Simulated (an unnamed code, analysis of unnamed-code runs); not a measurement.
# Migration in Be2C (Fm-3m): V_Be hop (3.1 Å), charge 0, part 2 of 2

Aim: the barrier of one jump in Be2C (Fm-3m) at charge 0: V_Be hop (3.1 Å). The model is a cell of 48 host atoms with 1 Be taken out; Be is the atom that moves.

unnamed code; plane-wave PAW DFT, PBE; nudged elastic band between two relaxed defect structures.

So far, barrier forward (eV): step 4 (nudged elastic band, charge 0) 2.87.

### Step 5. Single point at the top of the path, PBE

A single point at the top of the band gives the levels near the gap and the populations there.

This step: plane-wave PAW DFT, PBE; single point of a defect supercell on a structure of the PBE path.

q0.top.probe/input.yaml

```yaml
crystal:
  lattice:
    - [-4.32839412, 4.32839412, 4.32839412]
    - [4.32839412, -4.32839412, 4.32839412]
    - [4.32839412, 4.32839412, -4.32839412]
  atoms:
    - { symbol: Be, position: [-0.00036411, -0.00694801, 0.24837376] }
    - { symbol: Be, position: [0.04552759, 0.29524244, 0.24840842] }
[... 4 atom lines left out ...]
    - { symbol: Be, position: [0.25370355, 0.74390242, 0.24847623] }
[... 2 atom lines left out ...]
    - { symbol: Be, position: [0.49420003, 0.50340806, 0.24847632] }
[... 6 atom lines left out ...]
    - { symbol: Be, position: [0.01560323, 0.26530428, 0.50419832] }
    - { symbol: Be, position: [0.00242072, 0.52294974, 0.24776047] }
[... 2 atom lines left out ...]
    - { symbol: Be, position: [0.27324031, 0.25213093, 0.24775997] }
[... 6 atom lines left out ...]
    - { symbol: Be, position: [0.7596132, 0.0093144, -0.00812264] }
[... 3 atom lines left out ...]
    - { symbol: C, position: [0.00572158, -0.00250309, 0.00744921] }
[... 1 atom line left out ...]
    - { symbol: C, position: [-0.01134831, 0.49619277, 0.48909915] }
[... 2 atom lines left out ...]
    - { symbol: C, position: [0.2464936, 0.23835527, 0.48910625] }
    - { symbol: C, position: [0.25206065, 0.5017632, 0.2483563] }
[... 6 atom lines left out ...]
    - { symbol: C, position: [0.74780031, 0.25542763, 0.00745611] }
[... 1 atom line left out ...]
    - { symbol: C, position: [0.74753696, 0.7506879, 0.50107692] }
basis:
  ecutwfc: 420
  xc_grid: 2
hamiltonian:
  xc: pbe
kpoints:
  mp_grid: { grid: [1, 1, 1] }
scf:
  occupations: { method: fermi_dirac, width: 0.01 }
  max_iter: 80
output:
  forces: true
  eigenvalues: true
  eigenstates: { localisation: true }
  populations: true
  write_density: true
  write_potential: true
  volumetric_format: npy
  elf: true
checkpoint:
  write: "../q0.top.probe.run"
  compress: false
  write_wavefunctions: false
  write_every: 100000
```

Command:

```sh
dft run input.yaml --threads 4 --pin off --max-ram 7536MiB --backend cpu --events-out ev --progress --plain --runs-dir out
```

Wall time 2 s (4 threads of Arm Neoverse V1, shared host); peak memory 0.45 GiB.

Read from the output:

* free energy: -6894.0092 eV

From eigenstates.tsv, first k-point; energies on the run's zero. The participation number counts the atoms that a state is spread over, of 47; bands count from 0.

```
spin  band  energy (eV)  occupation  participation  largest share on  share
both    57        7.496        2.00           29.5               C32   0.06
both    58        7.512        2.00           19.6               C44   0.14
both    59        7.827        2.00           17.9               C32   0.11
both    60        7.946        2.00           13.2               C38   0.23
both    61        9.267        2.00           26.7               C38   0.05
both    62        9.326        2.00           26.9               C32   0.05
both    63        9.549        0.00           23.8               C38   0.08
both    64       10.422        0.00           37.3               Be2   0.09
both    65       10.648        0.00           45.1              Be23   0.03
both    66       10.736        0.00           43.7              Be18   0.03
both    67       13.231        0.00           23.1               Be2   0.14
```

Under PBE at the zone centre alone, the highest filled state is spread over 27 of 47 atoms, and the lowest empty one, 0.22 eV above it, is spread over 24 of 47 atoms.

Löwdin populations of the atoms near the centre, and their excess over far atoms of the same element, which can also hold differences between inequivalent host sites (the log counts sites from 0):

```
atom  distance from the centre (Å)  electrons  excess
 Be2                          0.68      0.593   0.030
 C38                          1.11      6.163  -0.079
Be18                          1.66      0.573   0.011
Be21                          1.66      0.573   0.011
 C34                          2.42      6.213  -0.029
 C37                          2.42      6.213  -0.029
 C45                          2.43      6.214  -0.028
 C32                          2.43      6.214  -0.028
```

Valence density in the ab plane at fractional z = 0.250, through the centre, with atoms of Be and C within 0.45 Å of it. It is the smooth field of the valence electrons, not physical close to the nuclei.

Ten even steps from '0' (0.1 e/Å³) to '9' (1.8 e/Å³), each cell a mean:
```
010000000000136985210
111000001100124653111
432100011000012321112
764110010000001111135
984210000000000001258
973100000000000001369
642111110000011001247
321123321000110000123
111246642100100000011
002379952100000000000
012589852100000000000
112577531111100000011
112344211122210000111
101222111345421001111
001111013589631001111
001110024899631000100
011110124787421011100
111110012453211122110
111100001222112344211
011000000110124786311
000000000000136997310
```
Columns run along a (7.5 Å), rows up along b (7.5 Å). Atoms in or near the plane, at fractional coordinates: Be at (0.00, 0.99), Be at (0.05, 0.30), Be at (0.25, 0.74), Be at (0.49, 0.50), Be at (0.74, 0.25), Be at (0.00, 0.52), Be at (0.27, 0.25), Be at (0.50, 0.00), Be at (0.75, 0.75), C at (0.00, 0.75), C at (0.25, 0.50), C at (0.50, 0.25), C at (0.75, 0.00).

ELF in the ab plane at fractional z = 0.250, through the centre, with atoms of Be and C within 0.45 Å of it. It is the smooth field of the valence electrons, not physical close to the nuclei.

Values, 11 rows by 16 columns, each cell a mean:
```
0.28 0.36 0.26 0.10 0.08 0.20 0.26 0.11 0.09 0.52 0.77 0.60 0.63 0.78 0.51 0.17
0.78 0.76 0.63 0.27 0.14 0.30 0.37 0.22 0.13 0.29 0.54 0.66 0.57 0.42 0.56 0.75
0.26 0.72 0.71 0.15 0.01 0.10 0.16 0.07 0.04 0.11 0.17 0.06 0.02 0.44 0.80 0.49
0.76 0.73 0.48 0.34 0.47 0.50 0.34 0.14 0.13 0.28 0.33 0.16 0.13 0.53 0.74 0.71
0.27 0.31 0.67 0.77 0.64 0.72 0.66 0.24 0.08 0.25 0.30 0.15 0.09 0.22 0.43 0.43
0.10 0.57 0.83 0.50 0.30 0.75 0.65 0.09 0.05 0.16 0.15 0.05 0.04 0.12 0.16 0.07
0.34 0.57 0.84 0.82 0.80 0.67 0.47 0.51 0.67 0.65 0.46 0.18 0.14 0.26 0.36 0.38
0.03 0.08 0.46 0.47 0.23 0.23 0.72 0.72 0.49 0.74 0.72 0.20 0.05 0.20 0.35 0.27
0.15 0.29 0.39 0.15 0.03 0.43 0.81 0.51 0.42 0.78 0.58 0.08 0.13 0.27 0.31 0.22
0.26 0.35 0.34 0.21 0.14 0.38 0.64 0.75 0.72 0.53 0.48 0.68 0.76 0.71 0.55 0.32
0.03 0.13 0.18 0.09 0.05 0.12 0.23 0.18 0.07 0.34 0.78 0.61 0.32 0.71 0.71 0.20
```
Columns run along a (7.5 Å), rows up along b (7.5 Å). Atoms in or near the plane, at fractional coordinates: Be at (0.00, 0.99), Be at (0.05, 0.30), Be at (0.25, 0.74), Be at (0.49, 0.50), Be at (0.74, 0.25), Be at (0.00, 0.52), Be at (0.27, 0.25), Be at (0.50, 0.00), Be at (0.75, 0.75), C at (0.00, 0.75), C at (0.25, 0.50), C at (0.50, 0.25), C at (0.75, 0.00).

Electrostatic potential energy in the ab plane at fractional z = 0.250, through the centre, with atoms of Be and C within 0.45 Å of it. With pseudopotentials it is smooth inside the atoms' cores, unlike the true potential.

Values in eV, 11 rows by 16 columns, each cell a mean:
```
-19   1   9  10  10   9   1 -18 -18   1   2 -24 -23   1   0 -21
 -9   1   9   5  -2   1   6   7   8  10   8   1  -6  -1   5   1
-44 -14   2 -22 -36 -13   7  10  11  10   2 -26 -36 -10   0 -34
-12   3   2 -12 -11   4  10  10   9   7   2 -10  -7   6   4 -14
-24 -10   5  -5 -21  -6   6  -5 -16  -4   7   9  10  10   7  -9
-27  -4   1 -36 -42 -11  -2 -29 -31  -5   9  11  11   9   1 -23
 -4  -6   1  -3  -1   4   3  -3   0   7  10   9   7   7   6   1
-33 -32  -5  -5 -23 -17   1 -13 -31 -12   4 -12 -23  -6   5  -5
-14  -5   2 -16 -30 -11  -2 -34 -35  -6  -3 -27 -25  -1   6  -2
  2   4   7   5   5   9   8   2   0   3   5   1  -1   4   8   6
-30 -10   7  10  11  10   5 -17 -32 -12   2 -24 -42 -16   3 -16
```
Columns run along a (7.5 Å; values clipped at the 3rd and 97th percentile), rows up along b (7.5 Å). Atoms in or near the plane, at fractional coordinates: Be at (0.00, 0.99), Be at (0.05, 0.30), Be at (0.25, 0.74), Be at (0.49, 0.50), Be at (0.74, 0.25), Be at (0.00, 0.52), Be at (0.27, 0.25), Be at (0.50, 0.00), Be at (0.75, 0.75), C at (0.00, 0.75), C at (0.25, 0.50), C at (0.50, 0.25), C at (0.75, 0.00).

The distance between the highest filled and the lowest empty level goes from 0.20 eV at the start to 0.22 eV at the top.

### Step 6. Band with another choice: loose force tolerance

A loose tolerance shows how early the barrier settles.

This step: plane-wave PAW DFT, PBE; nudged elastic band between two relaxed defect structures.

q0.try1/input.yaml

```yaml
crystal:
  lattice:
    - [-4.32839412, 4.32839412, 4.32839412]
    - [4.32839412, -4.32839412, 4.32839412]
    - [4.32839412, 4.32839412, -4.32839412]
  atoms:
    - { symbol: Be, position: [0.00156694, -0.00141179, 0.25144717] }
    - { symbol: Be, position: [0.00149344, 0.25115832, -0.00123774] }
    - { symbol: Be, position: [-0.00646426, 0.49577951, 0.74131915] }
    - { symbol: Be, position: [-0.00657448, 0.74100098, 0.49595396] }
    - { symbol: Be, position: [0.24663263, -0.00404343, -0.00377335] }
    - { symbol: Be, position: [0.24610323, 0.24316945, 0.74125188] }
    - { symbol: Be, position: [0.24606022, 0.741024, 0.24332492] }
    - { symbol: Be, position: [0.49879625, -0.00645015, 0.74868206] }
    - { symbol: Be, position: [0.4913211, 0.24314113, 0.49598313] }
    - { symbol: Be, position: [0.49146064, 0.49579021, 0.2434399] }
    - { symbol: Be, position: [0.49872992, 0.74843868, -0.00621465] }
    - { symbol: Be, position: [0.74630403, -0.00405107, 0.49654646] }
    - { symbol: Be, position: [0.74888012, 0.25120422, 0.25140677] }
    - { symbol: Be, position: [0.74640087, 0.49624368, -0.0036805] }
    - { symbol: Be, position: [0.74389415, 0.74845183, 0.74863885] }
    - { symbol: Be, position: [0.00255794, 0.00272223, 0.75248741] }
    - { symbol: Be, position: [0.02442173, 0.27406988, 0.50301484] }
    - { symbol: Be, position: [0.02447856, 0.50280212, 0.27439355] }
    - { symbol: Be, position: [0.00258362, 0.75234044, 0.00300148] }
    - { symbol: Be, position: [0.25313649, -0.00124498, 0.50303031] }
    - { symbol: Be, position: [0.25311676, 0.27405028, 0.27430866] }
    - { symbol: Be, position: [0.2531491, 0.50279028, -0.00109186] }
    - { symbol: Be, position: [0.25267507, 0.73771507, 0.73794607] }
    - { symbol: Be, position: [0.50258226, 0.00275497, 0.25247571] }
    - { symbol: Be, position: [0.50263323, 0.25225802, 0.00297164] }
    - { symbol: Be, position: [0.48819589, 0.50238349, 0.73811086] }
    - { symbol: Be, position: [0.48805904, 0.73771795, 0.50257844] }
    - { symbol: Be, position: [0.75825198, 0.00793933, 0.00813881] }
    - { symbol: Be, position: [0.7530712, 0.2522297, 0.75251745] }
    - { symbol: Be, position: [0.74901844, 0.50278195, 0.50301134] }
    - { symbol: Be, position: [0.75309878, 0.75231142, 0.25247783] }
    - { symbol: C, position: [0.00076646, 0.0011961, 0.00146042] }
    - { symbol: C, position: [0.00154853, 0.25122011, 0.74878574] }
    - { symbol: C, position: [-0.01426471, 0.49908286, 0.49933101] }
    - { symbol: C, position: [0.00160526, 0.74853558, 0.25150239] }
    - { symbol: C, position: [0.24893119, -0.00415392, 0.74860082] }
    - { symbol: C, position: [0.24941322, 0.23545514, 0.4993087] }
    - { symbol: C, position: [0.24945969, 0.49909618, 0.23564029] }
    - { symbol: C, position: [0.24893786, 0.74839118, -0.00393475] }
    - { symbol: C, position: [0.49871297, -0.00413227, 0.49884055] }
    - { symbol: C, position: [0.49888857, 0.25123673, 0.25145663] }
    - { symbol: C, position: [0.49871069, 0.49859042, -0.00397599] }
    - { symbol: C, position: [0.51343291, 0.7630955, 0.76332057] }
    - { symbol: C, position: [0.75155814, 0.0011962, 0.25064554] }
    - { symbol: C, position: [0.75155744, 0.25043931, 0.00146116] }
    - { symbol: C, position: [0.74615001, 0.49861354, 0.7486064] }
    - { symbol: C, position: [0.74616896, 0.7483881, 0.49881212] }
basis:
  ecutwfc: 420
  xc_grid: 2
hamiltonian:
  xc: pbe
kpoints:
  mp_grid: { grid: [1, 1, 1] }
scf:
  occupations: { method: fermi_dirac, width: 0.01 }
  max_iter: 80
output:
  forces: true
neb:
  images: 3
  f_tol: 0.3
  climbing: true
  initial_path: linear
  max_iterations: 30
  order_check: false
  final_atoms:
    - { symbol: Be, position: [-0.00555119, -0.00834497, 0.23798045] }
    - { symbol: Be, position: [0.24707198, 0.49689665, 0.49056455] }
[... 4 atom lines left out ...]
    - { symbol: Be, position: [0.24715766, 0.74206403, 0.2454432] }
[... 9 atom lines left out ...]
    - { symbol: Be, position: [0.00155677, 0.2512734, 0.49570774] }
    - { symbol: Be, position: [0.00110632, 0.48622827, 0.23474553] }
[... 2 atom lines left out ...]
    - { symbol: Be, position: [0.23664668, 0.25087236, 0.2348976] }
[... 5 atom lines left out ...]
    - { symbol: Be, position: [0.50663145, 0.7563534, 0.50489067] }
    - { symbol: Be, position: [0.77274078, 0.02245128, -0.00022652] }
[... 3 atom lines left out ...]
    - { symbol: C, position: [-0.00219567, -0.01608059, -0.00391872] }
[... 1 atom line left out ...]
    - { symbol: C, position: [-0.00266868, 0.49688327, 0.4928266] }
[... 2 atom lines left out ...]
    - { symbol: C, position: [0.24714856, 0.24706083, 0.49279398] }
    - { symbol: C, position: [0.26192633, 0.51163898, 0.26022636] }
[... 6 atom lines left out ...]
    - { symbol: C, position: [0.73410485, 0.24755559, -0.00390434] }
[... 1 atom line left out ...]
    - { symbol: C, position: [0.74913452, 0.74964958, 0.49817272] }
```

The job ended after 34 s (4 threads; peak memory 0.85 GiB).

The run converged with other settings, drawn as a test and not checked for convergence; the results below rest on the first set.

What was changed: loose force tolerance.

Its highest image lies 2.88 eV above the start; the sound band gave 2.87 eV.

Here the change did no harm: 2.881 eV against the band's 2.875 eV.

### Step 7. Summary of results

| Property | Result |
| --- | --- |
| barrier forward | 2.87 eV |
| barrier backward | 2.87 eV |
| end less start | 0.00 eV |
| hop length | 3.01 Å |
| band iterations, as the log counts them | 13 |

What this shows: The top of the band lies 2.87 eV above the start and 2.87 eV above the end, which are alike in energy and neighbours. With an assumed prefactor of 1e13 per second it gives one hop a second along this one path at about 1110 K; whether such hops link up through the crystal wasn't checked. The order of the top as a saddle was not checked for all atoms, so a bent path could be lower. What this leaves open: sampling at the zone centre alone can move energies of charged and open-shell states by tenths of an eV or more in cells of this size; periodic copies of the defect are only 7.5 Å apart.

[Logs are printed without paths, hosts, clocks, repeated set-up lines and the standing remarks that a program may print on its own settings, such as how far it seeks lower states.]

[Hosts, paths, dates, database ids (printed as entryN), source tags and the programs' standing remarks are cut or masked in the printed files.]
